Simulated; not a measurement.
# LaPt2 (Fd-3m): phonon-mediated transition temperature, part 2 of 2

Aim: the phonon-mediated transition temperature of LaPt2 (Fd-3m) at ambient pressure, over a range of μ*. The cell shown first is a relaxed one, from steps not shown here.

DFT PBEsol, scalar-relativistic, plane waves, PAW; PAW set soft_1.

So far, log mean phonon energy ħω_log (meV): step 2 (coupling and resistivity: q 2×2×2, k 6×6×6, scattering 8×8×8) 10.1.

**3. Electron–phonon run: scattering mesh 12×12×12**

The next rung changes the scattering mesh, which samples the Fermi surface.

input.yaml

```yaml
crystal:
  lattice:
    - [0.0, 3.8726465488, 3.8726465488]
    - [3.8726465488, 0.0, 3.8726465488]
    - [3.8726465488, 3.8726465488, 0.0]
  atoms:
    - { symbol: La, position: [0.0, 0.0, 0.0] }
    - { symbol: La, position: [0.25, 0.25, 0.25] }
    - { symbol: Pt, position: [0.625, 0.625, 0.625] }
    - { symbol: Pt, position: [0.125, 0.625, 0.625] }
    - { symbol: Pt, position: [0.625, 0.625, 0.125] }
    - { symbol: Pt, position: [0.625, 0.125, 0.625] }
kpoints:
  mp_grid: { grid: [6, 6, 6] }
hamiltonian:
  xc: pbesol
  pseudopotentials: { kind: paw, paw: { folder: soft_1 }, xc_functional: pbe }
scf:
  occupations: { method: methfessel_paxton, width: 0.2 }
output:
  eigenvalues: true
phonons:
  method: dfpt
  qmesh: [2, 2, 2]
  temperatures: { t_max: 1000, t_step: 50 }
  qpath:
    path:
      - [[0.0, 0.0, 0.0], [0.5, 0.0, 0.5], [0.625, 0.25, 0.625]]
      - [[0.375, 0.375, 0.75], [0.0, 0.0, 0.0], [0.5, 0.5, 0.5], [0.5, 0.25, 0.75], [0.5, 0.0, 0.5]]
    npoints: 10
  electrical_resistivity:
    mesh: [12, 12, 12]
    temperatures: [20.0, 50.0, 80.0, 100.0, 150.0, 200.0, 273.0, 300.0, 400.0, 500.0, 600.0, 800.0]
  superconductivity: { mesh: [12, 12, 12] }
```

Run with:

```
> dft run input.yaml --threads 8 --pin off --max-ram 20480MiB --backend cpu --events-out ev --progress --plain --runs-dir out
```

Numbers of over 12 decimals in the logs are rounded to 6 here.

The program printed:

```text
[...]
Crystal: 6 atoms, lattice volume = 116.159 Å³
Basis set: ecut = 420 eV, 2229 PW (Γ), exchange–correlation on 80×80×80 points (8 copies of the dense FFT grid, shifted against one another)
Bands: 57, of which v1, the nominal top of the filled ones, is band 47 counted from 1 (46 counted from 0)
Symmetry: 48 space group operations
k-points: 16 of 216
[...]
SCF iter   1: F=—  HF=-61913.324580 eV  |F-HF|=—  |Δ(HF+E_count)|=         —  Δρ=6.94e-1  dr2=1.23e3  ethr=3.10e-3  ⟨swp⟩=4.2  Hψ=7160  notcnv=0
[...]
SCF iter  14: F=-61870.916265 eV  HF=-61870.916265 eV  |F-HF|=2.91e-11  |Δ(HF+E_count)|=  7.28e-12  S|Δr|=    0.00e0  Δρ=1.71e-8  dr2=4.23e-13  ethr=1.00e-12  ⟨swp⟩=12.6  Hψ=5824  notcnv=0
SCF 1 converged in 14 iterations: F = -61870.916265 eV  dr2 = 4.23e-13
[...]
SCF iter   3: F=-61870.916265 eV  HF=-61870.916265 eV  |F-HF|=7.28e-12  |Δ(HF+E_count)|=    0.00e0  S|Δr|=    0.00e0  Δρ=4.00e-8  dr2=2.64e-12  ethr=1.00e-12  ⟨swp⟩=1.1  Hψ=1891  notcnv=0
SCF 2 converged in 3 iterations: F = -61870.916265 eV  dr2 = 2.64e-12
[...]
NSCF: frozen V_eff on 16 k-points
[...]
Bands: 67, of which v1, the nominal top of the filled ones, is band 47 counted from 1 (46 counted from 0)
SCF iter   1: F=—  HF=-61913.324580 eV  |F-HF|=—  |Δ(HF+E_count)|=         —  Δρ=6.94e-1  dr2=1.23e3  ethr=3.10e-3  ⟨swp⟩=4.2  Hψ=3706  notcnv=0
[...]
SCF iter  14: F=-61870.916265 eV  HF=-61870.916265 eV  |F-HF|=1.46e-11  |Δ(HF+E_count)|=  7.28e-12  S|Δr|=    0.00e0  Δρ=1.67e-8  dr2=3.94e-13  ethr=1.00e-12  ⟨swp⟩=3.8  Hψ=2385  notcnv=0
SCF 3 converged in 14 iterations: F = -61870.916265 eV  dr2 = 3.94e-13
[...]
SCF converged after 14 iterations
[...]
Free energy (F): -61870.916265 eV
[...]
Internal energy: -61870.918078 eV  (E = F + TS)
E sigma→0 (E₀):  -61870.916718 eV
Entropy (-TS):   0.001814 eV (0.302 meV/atom)
Fermi energy:    19.487902 eV
[...]
--- Band table (eV; the first three rows and the last of 16) ---
  k-point 0: bands = [... 43 lower, 17.8716, 19.5073, 19.5073, 19.5073, 19.5953, 19.6584, 19.6584, 19.6584, ... 16 higher]
  k-point 1: bands = [... 43 lower, 18.1414, 18.3969, 19.0530, 19.0530, 19.1641, 19.6582, 20.2084, 20.2084, ... 16 higher]
  k-point 2: bands = [... 43 lower, 17.7377, 17.7377, 19.2786, 19.5407, 19.5407, 19.6580, 20.4486, 20.4486, ... 16 higher]
  k-point 15: bands = [... 43 lower, 17.1611, 17.8460, 17.8460, 19.5736, 19.5736, 20.6383, 20.6383, 20.9932, ... 16 higher]
[...]
ASR residual: 6.951e-6 → 0.000e0 eV/Å²; symmetrization residual: 1.930e-7 eV/Å²
  ASR residual per site (eV/Å²): 1.48e-6 1.48e-6 6.95e-6 6.95e-6 6.95e-6 6.95e-6
[...]
--- Phonons (arbitrary-q DFPT): 3 irreducible q on the 2×2×2 mesh ---
[...]
interpolated dispersion: 62 rows × 18 modes
[...]
--- Electrical resistivity: potentials and phonons of a 2×2×2 supercell ---
[...]
at the Fermi level of each mesh (of a tensor a third of its trace):
[...]
12×12×12                     0.9211              2.9498    0.1968    0.2039          10.223
          6×6×6                     0.6864              2.5196    0.1491    0.1522          10.386
          3×3×3                     2.0715              1.4617    0.5818    0.5395          12.042
  resistivity on the deck's mesh, µΩ·cm:
[...]
20.00     1.6643e-1              no     1.6643e-1     1.6643e-1     1.6643e-1       2.7510e-1         1.6615e-1
     50.00      2.6125e0              no      2.6125e0      2.6125e0      2.6125e0        2.8915e0          2.5228e0
     80.00      5.8838e0              no      5.8838e0      5.8838e0      5.8838e0        6.0988e0          5.6800e0
    100.00      8.0207e0              no      8.0207e0      8.0207e0      8.0207e0        8.2125e0          7.7449e0
    150.00      1.3143e1              no      1.3143e1      1.3143e1      1.3143e1        1.3375e1          1.2697e1
    200.00      1.8126e1              no      1.8126e1      1.8126e1      1.8126e1        1.8492e1          1.7518e1
    273.00      2.5391e1              no      2.5391e1      2.5391e1      2.5391e1        2.6082e1          2.4552e1
    300.00      2.8096e1              no      2.8096e1      2.8096e1      2.8096e1        2.8953e1          2.7173e1
    400.00      3.8239e1              no      3.8239e1      3.8239e1      3.8239e1        3.9985e1          3.7013e1
    500.00      4.8580e1              no      4.8580e1      4.8580e1      4.8580e1        5.1719e1          4.7069e1
    600.00      5.9109e1              no      5.9109e1      5.9109e1      5.9109e1        6.4197e1          5.7325e1
    800.00      8.0754e1              no      8.0754e1      8.0754e1      8.0754e1        9.1192e1          7.8478e1
[...]
vibrations of 8 cells: unjudged by the run; compare a larger repeat
[...]
--- Superconductivity: potentials and phonons of a 2×2×2 supercell ---
           mesh         λ    ħω_log (meV)  μ* declared at (meV)
       12×12×12    0.1968          10.223               11.703
          6×6×6    0.1491          10.386               11.795
          3×3×3    0.5818          12.042               13.061
  λ by the species' shares of the modes' patterns: La 0.0765, Pt 0.1203
[...]
0.08      0.001         0.001    none_found    none_found    none_found    none_found     none_found
      0.10      0.000         0.000    none_found    none_found    none_found    none_found     none_found
      0.12      0.000         0.000    none_found    none_found    none_found    none_found     none_found
      0.13      0.000         0.000    none_found    none_found    none_found    none_found     none_found
      0.14      0.000         0.000    none_found    none_found    none_found    none_found     none_found
      0.16      0.000         0.000    none_found    none_found    none_found    none_found     none_found
      0.20          -             -    none_found    none_found    none_found    none_found     none_found
  none_found: no transition down to 0.1 K
[...]
not converged in the mesh (λ): between neighbouring meshes, the two finest first, λ moves by 24.26 % and 290.24 % and the anisotropic transition temperature over the full bandwidth at μ* = 0.13 by nothing (neither mesh has one) and (not known); converged means that the two finest part by at most 2.00 % and 5.00 %
  vibrations of 8 cells: unjudged by the run; compare a larger repeat
[...]
```

Run time: 7.2 min. Hardware: 8 threads of Arm Neoverse V1, shared host; peak memory 8.3 GiB; 54 min of CPU time.

Numbers from this step:

```
resistivity at 300 K                 : 28.1 μΩ cm
coupling constant λ                  : 0.1968
density of states at the Fermi level : 0.9211 states/eV a spin and cell
log mean phonon energy ħω_log        : 10.22 meV
transport coupling constant λ_tr     : 0.2039, 0.2039, 0.2039 (xx, yy, zz)
Drude plasma energy                  : 2.95, 2.95, 2.95 eV (xx, yy, zz)
resistivity times mean free path     : 26.62, 26.62, 26.62 × 10⁻¹⁶ Ω m² (xx, yy, zz)
second-moment phonon energy ħω₂      : 11.70 meV
```

An empty cell: under 1 mK by a formula, or no transition down to the floor of the Eliashberg search. Transition temperatures:

```csv
μ*,McMillan Tc (K),Allen–Dynes Tc (K)
0.08,-,-
0.1,-,-
0.12,-,-
0.13,-,-
0.14,-,-
0.16,-,-
0.2,-,-
```

The Eliashberg function α²F has structure finer than the step of the table below, so its rows give means over 1 meV, whole bins alone (the curve runs from 0.101 to 25.7 meV). Peaks (meV: height): α²F 7.8: 0.281, 9.2: 0.0913, 11.6: 0.135, 17.0: 0.133, 18.4: 0.0574; α²F tr 7.8: 0.291, 9.2: 0.0957, 11.6: 0.136, 17.0: 0.164, 18.4: 0.0646.

The Eliashberg function α²F by phonon energy; means over each step:

```csv
phonon energy (meV),α²F,α²F tr
1,2.9e-5,9.5e-6
2,4.3e-4,2.5e-4
3,0.00117,0.00130
4,0.00306,0.00348
5,0.00725,0.00732
6,0.0271,0.0305
7,0.0588,0.0647
8,0.183,0.193
9,0.0746,0.0792
10,0.0505,0.0505
11,0.0932,0.0997
12,0.0997,0.0946
13,0.0798,0.0740
14,0.0523,0.0488
15,0.0574,0.0553
16,0.0676,0.0665
17,0.0684,0.0808
18,0.0318,0.0350
19,0.0430,0.0453
20,0.01000,0.00979
21,0.0243,0.0258
22,0.0181,0.0184
23,0.00898,0.00719
24,0.0123,0.0120
25,0.00436,0.00481
```

The Eliashberg function α²F has structure finer than the step of the table below, so its rows give means over 1 meV, whole bins alone (the curve runs from 0.101 to 25.7 meV). Peaks (meV: height): α²F 7.8: 0.281, 9.2: 0.0913, 11.6: 0.135, 17.0: 0.133, 18.4: 0.0574; La 7.8: 0.145, 9.2: 0.0473, 10.8: 0.0456, 11.6: 0.0735, 17.0: 0.118; Pt 6.6: 0.052, 8.0: 0.174, 9.4: 0.0553, 11.2: 0.0641, 13.0: 0.0734, 18.4: 0.054, 20.9: 0.0249.

Eliashberg function α²F against phonon energy; means over each step:

```csv
phonon energy (meV),α²F,La,Pt
1,2.9e-5,0,2.9e-5
2,4.3e-4,1.2e-4,2.9e-4
3,0.00117,3.2e-4,8.5e-4
4,0.00306,8.6e-4,0.00220
5,0.00725,0.00202,0.00521
6,0.0271,0.00585,0.0212
7,0.0588,0.0228,0.0360
8,0.183,0.0733,0.110
9,0.0746,0.0235,0.0512
10,0.0505,0.0210,0.0294
11,0.0932,0.0407,0.0526
12,0.0997,0.0506,0.0491
13,0.0798,0.0244,0.0554
14,0.0523,0.0142,0.0381
15,0.0574,0.0277,0.0297
16,0.0676,0.0462,0.0213
17,0.0684,0.0570,0.0113
18,0.0318,0.00175,0.0300
19,0.0430,0.00295,0.0400
20,0.01000,5.3e-4,0.00946
21,0.0243,0.00154,0.0228
22,0.0181,4.6e-4,0.0176
23,0.00898,1.1e-4,0.00889
24,0.0123,8.9e-5,0.0123
25,0.00436,0,0.00436
```

**4. What came out**

| Item | Value |
| --- | --- |
| meshes | q 2×2×2, k 6×6×6, scattering 12×12×12 |
| coupling constant λ | 0.197 |
| log mean phonon energy ħω_log | 10.2 meV |

In the last run (PBEsol, q 2×2×2, k 6×6×6, scattering 12×12×12), with λ = 0.20 and ħω_log = 10.2 meV, Tc at μ* = 0.13 is under 1 mK by the formulas. Measured: transition temperature: 0.46 K (literature Tc; quoted in “Superconductivity in La3Pt4”, 2012, arxiv:1210.4624). At μ* = 0.13 the calculation finds no transition over 1 mK; λ may be underestimated on these meshes, μ* may be smaller, or the pairing may not be by phonons alone. In that run Allen and Dynes's formula gives no transition above 0.05 K at μ* = 0.10 or more. By the run's own test λ is not converged in the fine mesh: it moves by 24 % between the two finest, and by up to 8202 % in the other runs. The run's transport test calls it not converged in the mesh; ρ(300 K) moves by 21 % in the component that moves most. These meshes are coarse. Over the runs, λ takes the values 0.172 and 0.197, in the order shown. No spin–orbit coupling, which matters for Pt. μ* is a typed number, phonons are harmonic, and spin fluctuations are left out; with λ this near or under μ*(1 + 0.62 λ), the formulas give Tc only to its order of magnitude, or none.

[Logs are printed without paths, hosts, clocks, repeated set-up lines and the standing remarks that a program may print on its own settings, such as how far it seeks lower states.]

[Hosts, paths, dates, database ids (printed as entryN), source tags and the programs' standing remarks are cut or masked in the printed files.]
